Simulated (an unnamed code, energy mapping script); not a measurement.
# CuH2O2 monolayer: J from the energies of magnetic orders, part 2 of 3

How strongly do the moments of CuH2O2 monolayer couple under LDA+U (1.5 eV)? The plan is to run several orders and fit a Heisenberg model.

LDA with U = 1.5 eV on Cu d, ortho-atomic projectors; plane waves, U on orthogonalised atomic orbitals unless named otherwise, collinear spin, no spin–orbit coupling.

So far. Step 4 (Parallel start in cell A (20 atoms)): The run ends ferromagnetic.

**5. Run 2 (compensated +−+−; cell A, 20 atoms)**

This order reverses 2 of the 2 neighbours at 2.96 Å, 2 of the 2 neighbours at 3.36 Å and 0 of the 2 neighbours at 3.47 Å, counted for an average magnetic atom.

File input.yaml:

```yaml
crystal:
  lattice:
    - [5.101347, 2.953667, 0.0]
    - [-0.285296, 5.907334, 0.0]
    - [0.0, 0.0, 20.212658]
  atoms:
    - { symbol: Cu, position: [0.715393, 0.87098775, 0.459876], spin: 1.0 }
    - { symbol: Cu, position: [0.715393, 0.37098775, 0.459876], spin: -1.0 }
    - { symbol: O, position: [0.738151, 0.118166, 0.393905] }
    - { symbol: O, position: [0.738151, 0.618166, 0.393905] }
    - { symbol: O, position: [0.788375, 0.078766, 0.522977] }
    - { symbol: O, position: [0.788375, 0.578766, 0.522977] }
    - { symbol: O, position: [0.288375, 0.078766, 0.477023] }
    - { symbol: O, position: [0.288375, 0.578766, 0.477023] }
    - { symbol: Cu, position: [0.215393, 0.37098775, 0.540124], spin: 1.0 }
    - { symbol: Cu, position: [0.215393, 0.87098775, 0.540124], spin: -1.0 }
    - { symbol: H, position: [0.195528, 0.1021755, 0.43547] }
    - { symbol: H, position: [0.195528, 0.6021755, 0.43547] }
    - { symbol: O, position: [0.238151, 0.118166, 0.606095] }
    - { symbol: O, position: [0.238151, 0.618166, 0.606095] }
    - { symbol: H, position: [0.071031, 0.196173, 0.628945] }
    - { symbol: H, position: [0.071031, 0.696173, 0.628945] }
    - { symbol: H, position: [0.695528, 0.1021755, 0.56453] }
    - { symbol: H, position: [0.695528, 0.6021755, 0.56453] }
    - { symbol: H, position: [0.571031, 0.196173, 0.371055] }
    - { symbol: H, position: [0.571031, 0.696173, 0.371055] }
magnetization:
  spin_polarized: true
kpoints:
  mp_grid: { grid: [5, 5, 1] }
hamiltonian:
  xc: lda
  hubbard:
    sites:
      - { species: Cu, l: d, u_eff: 1.5 }
      - { site: 0, l: d, u_eff: 1.5, starting_ns: [{ spin: up, occupation_matrix: cu1_major }, { spin: down, occupation_matrix: cu1_minor }] }
      - { site: 1, l: d, u_eff: 1.5, starting_ns: [{ spin: up, occupation_matrix: cu1_minor }, { spin: down, occupation_matrix: cu1_major }] }
      - { site: 8, l: d, u_eff: 1.5, starting_ns: [{ spin: up, occupation_matrix: cu5_major }, { spin: down, occupation_matrix: cu5_minor }] }
      - { site: 9, l: d, u_eff: 1.5, starting_ns: [{ spin: up, occupation_matrix: cu5_minor }, { spin: down, occupation_matrix: cu5_major }] }
    projectors: ortho-atomic
    occupation_matrices:
      cu1_major:
        matrix:
          - [0.995, 0.001, 0.001, 0.004, 0.0]
          - [0.001, 0.997, 0.0, -0.002, 0.0]
          - [0.001, 0.0, 0.993, -0.002, 0.0]
          - [0.004, -0.002, -0.002, 0.987, -0.001]
          - [0.0, 0.0, 0.0, -0.001, 0.997]
      cu1_minor:
        matrix:
          - [0.992, -0.001, 0.019, 0.008, -0.001]
          - [-0.001, 0.995, 0.017, -0.002, -0.001]
          - [0.019, 0.017, 0.46, -0.019, 0.042]
          - [0.008, -0.002, -0.019, 0.979, 0.0]
          - [-0.001, -0.001, 0.042, 0.0, 0.993]
      cu5_major:
        matrix:
          - [0.995, -0.001, -0.001, 0.004, 0.0]
          - [-0.001, 0.997, 0.0, 0.002, 0.0]
          - [-0.001, 0.0, 0.993, 0.002, 0.0]
          - [0.004, 0.002, 0.002, 0.987, -0.001]
          - [0.0, 0.0, 0.0, -0.001, 0.997]
      cu5_minor:
        matrix:
          - [0.992, 0.001, -0.019, 0.008, -0.001]
          - [0.001, 0.995, 0.017, 0.002, 0.001]
          - [-0.019, 0.017, 0.46, 0.019, -0.042]
          - [0.008, 0.002, 0.019, 0.979, 0.0]
          - [-0.001, 0.001, -0.042, 0.0, 0.993]
scf:
  occupations: { method: fermi_dirac, width: 0.05 }
output:
  eigenvalues: true
  write_density: true
  write_potential: true
  elf: true
  volumetric_format: npy
```

Command:

```console
$ dft run input.yaml --threads 4 --pin off --max-ram 8192MiB --backend cpu --events-out ev --progress --plain --runs-dir out
```

Numbers of over 12 decimals in the logs are rounded to 6 here.

What it wrote:

```text
[...]
Crystal: 20 atoms, lattice volume = 626.148 Å³
Basis set: ecut = 420 eV, 12217 PW (Γ)
Bands: 88, of which v1, the nominal top of the filled ones, is band 66 counted from 1 (65 counted from 0)
Symmetry: 2 space group operations
[...]
k-points: 13 of 25 (time reversal used)
[...]
Starting moments: Σ|m| = 4 μB on 4 of 20 sites
Starting magnetic order: antiferromagnet; a translation exchanges its spin sublattices: spin-degenerate at every k-point
[...]
SCF iter   1: F=—  HF=-30801.291016 eV  |F-HF|=—  |Δ(HF+E_count)|=         —  Δρ=6.25e-2 (↑6.25e-2 ↓6.25e-2)  dr2=8.25e1  dr2_m=9.13e-1  M=0.000 μB ∫|m|=4.206 μB  β_m=1.00  ethr=3.10e-3  ⟨swp⟩=6.9  Hψ=5131  notcnv=0  defer=70
[...]
SCF iter  20: F=-30781.676595 eV  HF=-30781.676595 eV  |F-HF|=3.64e-12  |Δ(HF+E_count)|=   2.32e-8  Δρ=1.24e-7 (↑1.24e-7 ↓1.24e-7)  dr2=1.73e-10  dr2_m=3.61e-11  M=0.000 μB ∫|m|=3.456 μB  ethr=1.98e-11  ⟨swp⟩=2.0  Hψ=3551  notcnv=0
SCF 1 converged in 20 iterations: F = -30781.676595 eV  dr2 = 1.73e-10
[...]
SCF converged after 20 iterations
Magnetization: 0.0000 μB (66.0000 up, 66.0000 down)
Absolute magnetization: 3.4592 μB (∫|ρ↑−ρ↓|, with the PAW one-centre terms)
[...]
Per-site moments (μB) at R_I (Å): [(0.587023, 0.804843), (-0.587023, 0.804843), (0.00260118, 0.408282), (-0.00260118, 0.408282), (9.795380737681516e-5, 0.403032), (-9.795380737682452e-5, 0.403032), (-9.795380737685491e-5, 0.403032), (9.795380737686967e-5, 0.403032), (0.587023, 0.804843), (-0.587023, 0.804843), (0.000566638, 0.403032), (-0.000566638, 0.403032), (-0.00260118, 0.408282), (0.00260118, 0.408282), (-8.422587445700937e-5, 0.408282), (8.422587445701014e-5, 0.408282), (-0.000566638, 0.403032), (0.000566638, 0.403032), (8.422587445700916e-5, 0.408282), (-8.422587445700097e-5, 0.408282)]
Free energy (F): -30781.676595 eV
[...]
Internal energy: -30781.676321 eV  (E = F + TS)
E sigma→0 (E₀):  -30781.676458 eV
Entropy (-TS):   -0.000274 eV (-0.014 meV/atom)
Fermi energy:    -2.050376 eV
[...]
--- Specified on-site occupations, and those of the state reported ---
  electrons in the specified blocks: 37.5520 specified, 37.5529 found
[...]
--- Band table (eV; the first three rows and the last of 26) ---
  k-point 0 ↑: bands = [... 62 lower, -3.2073, -3.0553, -2.5123, -2.3967, -1.3041, -1.2409, -0.0554, 0.9601, ... 18 higher]
  k-point 1 ↑: bands = [... 62 lower, -3.2067, -3.0928, -2.5901, -2.5088, -1.4190, -1.4017, 0.2939, 1.2282, ... 18 higher]
  k-point 2 ↑: bands = [... 62 lower, -3.1988, -3.1470, -2.7161, -2.6925, -1.6148, -1.6077, 1.1243, 1.8749, ... 18 higher]
  k-point 12 ↓: bands = [... 62 lower, -2.9386, -2.9136, -2.5982, -2.5930, -1.4094, -1.4093, 1.7483, 1.8178, ... 18 higher]
Occupation matrices written to <dir>
```

Run time: 70 s. Hardware: 4 threads of Arm Neoverse V1, shared host; peak memory 2.4 GiB.

Spin moment in the sphere by atom:

```tsv
atom	spin moment in the sphere (μB)
Cu1	0.587
Cu2	-0.587
O3	0.003
O4	-0.003
O5	0.000
O6	0.000
O7	0.000
O8	0.000
Cu9	0.587
Cu10	-0.587
H11	0.001
H12	-0.001
O13	-0.003
O14	0.003
H15	0.000
H16	0.000
H17	-0.001
H18	0.001
H19	0.000
H20	0.000
```

The run ends antiferromagnetic, 6.67 meV a magnetic atom above the parallel order of its cell.

Spin density in the cb plane at fractional x = 0.215, with atoms of Cu and H and O within 0.2 Å of it.

Values in units of 1e-1 e/Å³, 9 rows by 16 columns, each cell a mean:
```
 0.0  0.0  0.0  0.0  0.0  0.0  0.0  0.0  0.0  0.0 -3.0 -5.4  0.0  0.0  0.0  0.0
 0.0  0.0  0.0  0.0  0.0  0.0  0.0  0.0  0.0  0.0 -2.9 -5.7  0.1  0.0  0.0  0.0
 0.0  0.0  0.0  0.0  0.0  0.0  0.0  0.0  0.0 -0.2 -0.2 -0.1 -0.3  0.1  0.0  0.0
 0.0  0.0  0.0  0.0  0.0  0.0  0.0  0.0  0.0  0.0  0.0  0.0  0.4 -0.1  0.0  0.0
 0.0  0.0  0.0  0.0  0.0  0.0  0.0  0.0  0.0  0.0  1.0  1.4  0.0 -0.1  0.0  0.0
 0.0  0.0  0.0  0.0  0.0  0.0  0.0  0.0  0.0  0.0  4.1  8.5  0.0  0.0  0.0  0.0
 0.0  0.0  0.0  0.0  0.0  0.0  0.0  0.0  0.0  0.0  1.0  1.4  0.0 -0.1  0.0  0.0
 0.0  0.0  0.0  0.0  0.0  0.0  0.0  0.0  0.0  0.3  0.1  0.0  0.1  0.0  0.0  0.0
 0.0  0.0  0.0  0.0  0.0  0.0  0.0  0.0  0.0 -0.2 -0.2 -0.1 -0.3  0.1  0.0  0.0
```
Columns run along c (16.0 Å, from fractional 0.00 to 0.79 of the cell), rows up along b (5.9 Å). Atoms in or near the plane, at fractional coordinates: Cu at (0.54, 0.37), Cu at (0.54, 0.87), H at (0.44, 0.10), H at (0.44, 0.60), O at (0.61, 0.12), O at (0.61, 0.62).

ELF in the cb plane at fractional x = 0.215, with atoms of Cu and H and O within 0.2 Å of it. It is the smooth field of the valence electrons, not physical close to the nuclei.

Values, 9 rows by 16 columns, each cell a mean:
```
0.00 0.00 0.00 0.00 0.00 0.05 0.20 0.22 0.45 0.21 0.13 0.01 0.00 0.00 0.00 0.00
0.00 0.00 0.00 0.00 0.00 0.01 0.12 0.19 0.46 0.25 0.17 0.02 0.00 0.00 0.00 0.00
0.00 0.00 0.00 0.00 0.00 0.20 0.62 0.59 0.19 0.69 0.58 0.10 0.00 0.00 0.00 0.00
0.00 0.00 0.00 0.00 0.00 0.46 0.88 0.71 0.25 0.66 0.63 0.12 0.01 0.00 0.00 0.00
0.00 0.00 0.00 0.00 0.00 0.19 0.53 0.41 0.23 0.46 0.35 0.05 0.00 0.00 0.00 0.00
0.00 0.00 0.00 0.00 0.00 0.01 0.06 0.18 0.61 0.14 0.05 0.01 0.00 0.00 0.00 0.00
0.00 0.00 0.00 0.00 0.00 0.06 0.34 0.34 0.23 0.52 0.41 0.06 0.00 0.00 0.00 0.00
0.00 0.00 0.00 0.00 0.00 0.38 0.82 0.71 0.25 0.65 0.64 0.13 0.01 0.00 0.00 0.00
0.00 0.00 0.00 0.00 0.00 0.38 0.81 0.63 0.19 0.69 0.55 0.09 0.00 0.00 0.00 0.00
```
Columns run along c (16.0 Å, from fractional 0.14 to 0.93 of the cell), rows up along b (5.9 Å). Atoms in or near the plane, at fractional coordinates: Cu at (0.54, 0.37), Cu at (0.54, 0.87), H at (0.44, 0.10), H at (0.44, 0.60), O at (0.61, 0.12), O at (0.61, 0.62).

**6. Order 3: compensated +−−+, cell A of 20 atoms**

This order reverses 2 of the 2 neighbours at 2.96 Å, 0 of the 2 neighbours at 3.36 Å and 2 of the 2 neighbours at 3.47 Å, counted for an average magnetic atom.

Changes to input.yaml since step 5:

```diff
@@ -14,4 +14,4 @@
     - { symbol: O, position: [0.288375, 0.578766, 0.477023] }
-    - { symbol: Cu, position: [0.215393, 0.37098775, 0.540124], spin: 1.0 }
-    - { symbol: Cu, position: [0.215393, 0.87098775, 0.540124], spin: -1.0 }
+    - { symbol: Cu, position: [0.215393, 0.37098775, 0.540124], spin: -1.0 }
+    - { symbol: Cu, position: [0.215393, 0.87098775, 0.540124], spin: 1.0 }
     - { symbol: H, position: [0.195528, 0.1021755, 0.43547] }
@@ -37,4 +37,4 @@
       - { site: 1, l: d, u_eff: 1.5, starting_ns: [{ spin: up, occupation_matrix: cu1_minor }, { spin: down, occupation_matrix: cu1_major }] }
-      - { site: 8, l: d, u_eff: 1.5, starting_ns: [{ spin: up, occupation_matrix: cu5_major }, { spin: down, occupation_matrix: cu5_minor }] }
-      - { site: 9, l: d, u_eff: 1.5, starting_ns: [{ spin: up, occupation_matrix: cu5_minor }, { spin: down, occupation_matrix: cu5_major }] }
+      - { site: 8, l: d, u_eff: 1.5, starting_ns: [{ spin: up, occupation_matrix: cu5_minor }, { spin: down, occupation_matrix: cu5_major }] }
+      - { site: 9, l: d, u_eff: 1.5, starting_ns: [{ spin: up, occupation_matrix: cu5_major }, { spin: down, occupation_matrix: cu5_minor }] }
     projectors: ortho-atomic
@@ -73,5 +73 @@
   eigenvalues: true
-  write_density: true
-  write_potential: true
-  elf: true
-  volumetric_format: npy
```

What it wrote:

```text
[...]
Crystal: 20 atoms, lattice volume = 626.148 Å³
Basis set: ecut = 420 eV, 12217 PW (Γ)
Bands: 88, of which v1, the nominal top of the filled ones, is band 66 counted from 1 (65 counted from 0)
Symmetry: 2 space group operations
[...]
k-points: 13 of 25 (time reversal used)
[...]
Starting moments: Σ|m| = 4 μB on 4 of 20 sites
[...]
k-point 1 ↑: bands = [... 62 lower, -3.2085, -3.0985, -2.5876, -2.4988, -1.4332, -1.3834, 0.2964, 1.2299, ... 18 higher]
  k-point 2 ↑: bands = [... 62 lower, -3.3364, -3.0742, -2.7484, -2.6486, -1.6626, -1.5606, 1.1267, 1.8766, ... 18 higher]
  k-point 12 ↓: bands = [... 62 lower, -2.9347, -2.9246, -2.5873, -2.5855, -1.4157, -1.3973, 1.7505, 1.8197, ... 18 higher]
Occupation matrices written to <dir>
[key lines of the parts left out:]
SCF converged after 20 iterations
Magnetization: 0.0000 μB (66.0000 up, 66.0000 down)
Free energy (F): -30781.672985 eV
Fermi energy:    -2.055689 eV
```

Run time: 60 s. Hardware: 4 threads; peak memory 2 GiB; 3.9 min of CPU time.

The run ends antiferromagnetic, 7.58 meV a magnetic atom above the parallel order of its cell.

**7. Run 4 (uncompensated +++−; cell A, 20 atoms)**

This order reverses 1 of the 2 neighbours at 2.96 Å, 1 of the 2 neighbours at 3.36 Å and 1 of the 2 neighbours at 3.47 Å, counted for an average magnetic atom.

Changes to input.yaml since step 6:

```diff
@@ -7,3 +7,3 @@
     - { symbol: Cu, position: [0.715393, 0.87098775, 0.459876], spin: 1.0 }
-    - { symbol: Cu, position: [0.715393, 0.37098775, 0.459876], spin: -1.0 }
+    - { symbol: Cu, position: [0.715393, 0.37098775, 0.459876], spin: 1.0 }
     - { symbol: O, position: [0.738151, 0.118166, 0.393905] }
@@ -14,4 +14,4 @@
     - { symbol: O, position: [0.288375, 0.578766, 0.477023] }
-    - { symbol: Cu, position: [0.215393, 0.37098775, 0.540124], spin: -1.0 }
-    - { symbol: Cu, position: [0.215393, 0.87098775, 0.540124], spin: 1.0 }
+    - { symbol: Cu, position: [0.215393, 0.37098775, 0.540124], spin: 1.0 }
+    - { symbol: Cu, position: [0.215393, 0.87098775, 0.540124], spin: -1.0 }
     - { symbol: H, position: [0.195528, 0.1021755, 0.43547] }
@@ -36,5 +36,5 @@
       - { site: 0, l: d, u_eff: 1.5, starting_ns: [{ spin: up, occupation_matrix: cu1_major }, { spin: down, occupation_matrix: cu1_minor }] }
-      - { site: 1, l: d, u_eff: 1.5, starting_ns: [{ spin: up, occupation_matrix: cu1_minor }, { spin: down, occupation_matrix: cu1_major }] }
-      - { site: 8, l: d, u_eff: 1.5, starting_ns: [{ spin: up, occupation_matrix: cu5_minor }, { spin: down, occupation_matrix: cu5_major }] }
-      - { site: 9, l: d, u_eff: 1.5, starting_ns: [{ spin: up, occupation_matrix: cu5_major }, { spin: down, occupation_matrix: cu5_minor }] }
+      - { site: 1, l: d, u_eff: 1.5, starting_ns: [{ spin: up, occupation_matrix: cu1_major }, { spin: down, occupation_matrix: cu1_minor }] }
+      - { site: 8, l: d, u_eff: 1.5, starting_ns: [{ spin: up, occupation_matrix: cu5_major }, { spin: down, occupation_matrix: cu5_minor }] }
+      - { site: 9, l: d, u_eff: 1.5, starting_ns: [{ spin: up, occupation_matrix: cu5_minor }, { spin: down, occupation_matrix: cu5_major }] }
     projectors: ortho-atomic
```

What it wrote:

```text
[...]
Crystal: 20 atoms, lattice volume = 626.148 Å³
Basis set: ecut = 420 eV, 12217 PW (Γ)
Bands: 88, of which v1, the nominal top of the filled ones, is band 66 counted from 1 (65 counted from 0)
Symmetry: 1 space group operations
[...]
k-points: 13 of 25 (time reversal used)
[...]
Starting moments: Σ|m| = 4 μB on 4 of 20 sites
[...]
k-point 1 ↑: bands = [... 62 lower, -3.3838, -3.2176, -2.7278, -2.5479, -2.4486, -1.4104, 0.2707, 1.2090, ... 18 higher]
  k-point 2 ↑: bands = [... 62 lower, -3.3869, -3.2552, -2.8231, -2.7499, -2.6904, -1.6140, 1.1029, 1.8533, ... 18 higher]
  k-point 12 ↓: bands = [... 62 lower, -2.8598, -2.7811, -2.5725, -1.5170, -1.3992, -1.2118, 1.7775, 1.8483, ... 18 higher]
Occupation matrices written to <dir>
[key lines of the parts left out:]
SCF converged after 21 iterations
Magnetization: 1.9988 μB (66.9994 up, 65.0006 down)
Free energy (F): -30781.684452 eV
Fermi energy:    -1.977076 eV
```

It took 1.8 min on 4 threads; peak memory 2.1 GiB.

The run ends ferrimagnetic, 4.77 meV a magnetic atom above the parallel order of its cell.

(Part 2 of 3 ends here.)

[Logs and program files are shortened in this print: banners, set-up blocks, solver, clock and traceback lines can be left out without a mark of their own.]

[Logs are printed without paths, hosts, clocks, repeated set-up lines and the standing remarks that a program may print on its own settings, such as how far it seeks lower states.]

[Hosts, paths, dates, database ids (printed as entryN), source tags and the programs' standing remarks are cut or masked in the printed files.]

[Where a cell is said to come from a database of computed structures, the database is the Materials Project.]
